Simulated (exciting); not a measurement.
Consider Li3BrO, space group Pm-3m.

```
Br O Li
1.0
     4.05600    0.00000    0.00000
     0.00000    4.05600    0.00000
     0.00000    0.00000    4.05600
Br O Li
1 1 3
Direct
  0.50000 0.50000 0.50000
  0.00000 0.00000 0.00000
  0.00000 0.00000 0.50000
  0.00000 0.50000 0.00000
  0.50000 0.00000 0.00000
```

Absorber: atom 2, with 6 Li at 2.03 Å (octahedral, site symmetry m-3m). Method: exciting, all-electron LAPW+lo, LDA, exchange and screened direct term (singlet BSE), 4×4×4 shifted k points, 25 conduction bands, |G+q| up to 3 bohr⁻¹, full RPA screening with nempty = 50, Lorentzian half width 0.45 eV.

Q: Predict the O K near-edge structure at this level.

Bound core exciton? Undecided on this mesh: the first bright state (over 5 % of the brightest) lies at -0.30 eV from the Kohn–Sham onset and at -0.69 eV from the lowest bare transition of its own mesh; weaker or dark states reach down to -0.72 eV. Maxima (height): -0.1 eV (0.96), 1.7 eV (1.00), 8.8 eV (0.45) and 16.4 eV (0.16).

Energy from the Kohn–Sham onset, core level to the lowest empty state found on the meshes used; Im ε in relative units:

```tsv
E (eV)	Im ε
-4.5	0.02
-4.0	0.03
-3.5	0.03
-3.0	0.04
-2.5	0.06
-2.0	0.08
-1.5	0.13
-1.0	0.25
-0.5	0.64
0.0	0.95
0.5	0.67
1.0	0.62
1.5	0.91
2.0	0.95
2.5	0.69
3.0	0.46
3.5	0.35
4.0	0.29
4.5	0.24
5.0	0.22
5.5	0.24
6.0	0.30
6.5	0.31
7.0	0.32
7.5	0.32
8.0	0.34
8.5	0.40
9.0	0.44
9.5	0.37
10.0	0.31
10.5	0.31
11.0	0.28
11.5	0.26
12.0	0.25
12.5	0.22
13.0	0.18
13.5	0.15
14.0	0.13
14.5	0.13
15.0	0.11
15.5	0.11
16.0	0.14
16.5	0.15
17.0	0.12
17.5	0.10
18.0	0.11
```

With 64 k points the binding energies are rough, and fine structure above the first lines is partly noise of the mesh. The kernel cutoff is low for a compact core orbital, so the effect of exchange is a lower bound. The zero comes from the unshifted 4×4×4 ground-state mesh; it is exact only where the band minimum lies on that mesh. The structure is a published determination, not relaxed.

Measured cost of this study's runs, whether or not they are used above (exciting, LDA, LAPW, Li3BrO, 5 atoms, k-mesh 4×4×4), all on 4 MPI ranks of Intel Xeon at 2.70GHz, shared host:

| run | empty bands | runs | wall time |
| --- | --- | --- | --- |
| SCF | – | 2 | 46 to 50 s each |
| core-level BSE | 25 | 1 | 17 min |

Each time is that of one step. Some steps read the files of earlier runs, which need not all be listed here.

[Banner, clock and machine lines of the logs are left out without a mark of their own.]

[Logs are printed without paths, hosts, clocks, repeated set-up lines and the standing remarks that a program may print on its own settings, such as how far it seeks lower states.]

[Hosts, paths, dates, database ids (printed as entryN), source tags and the programs' standing remarks are cut or masked in the printed files.]
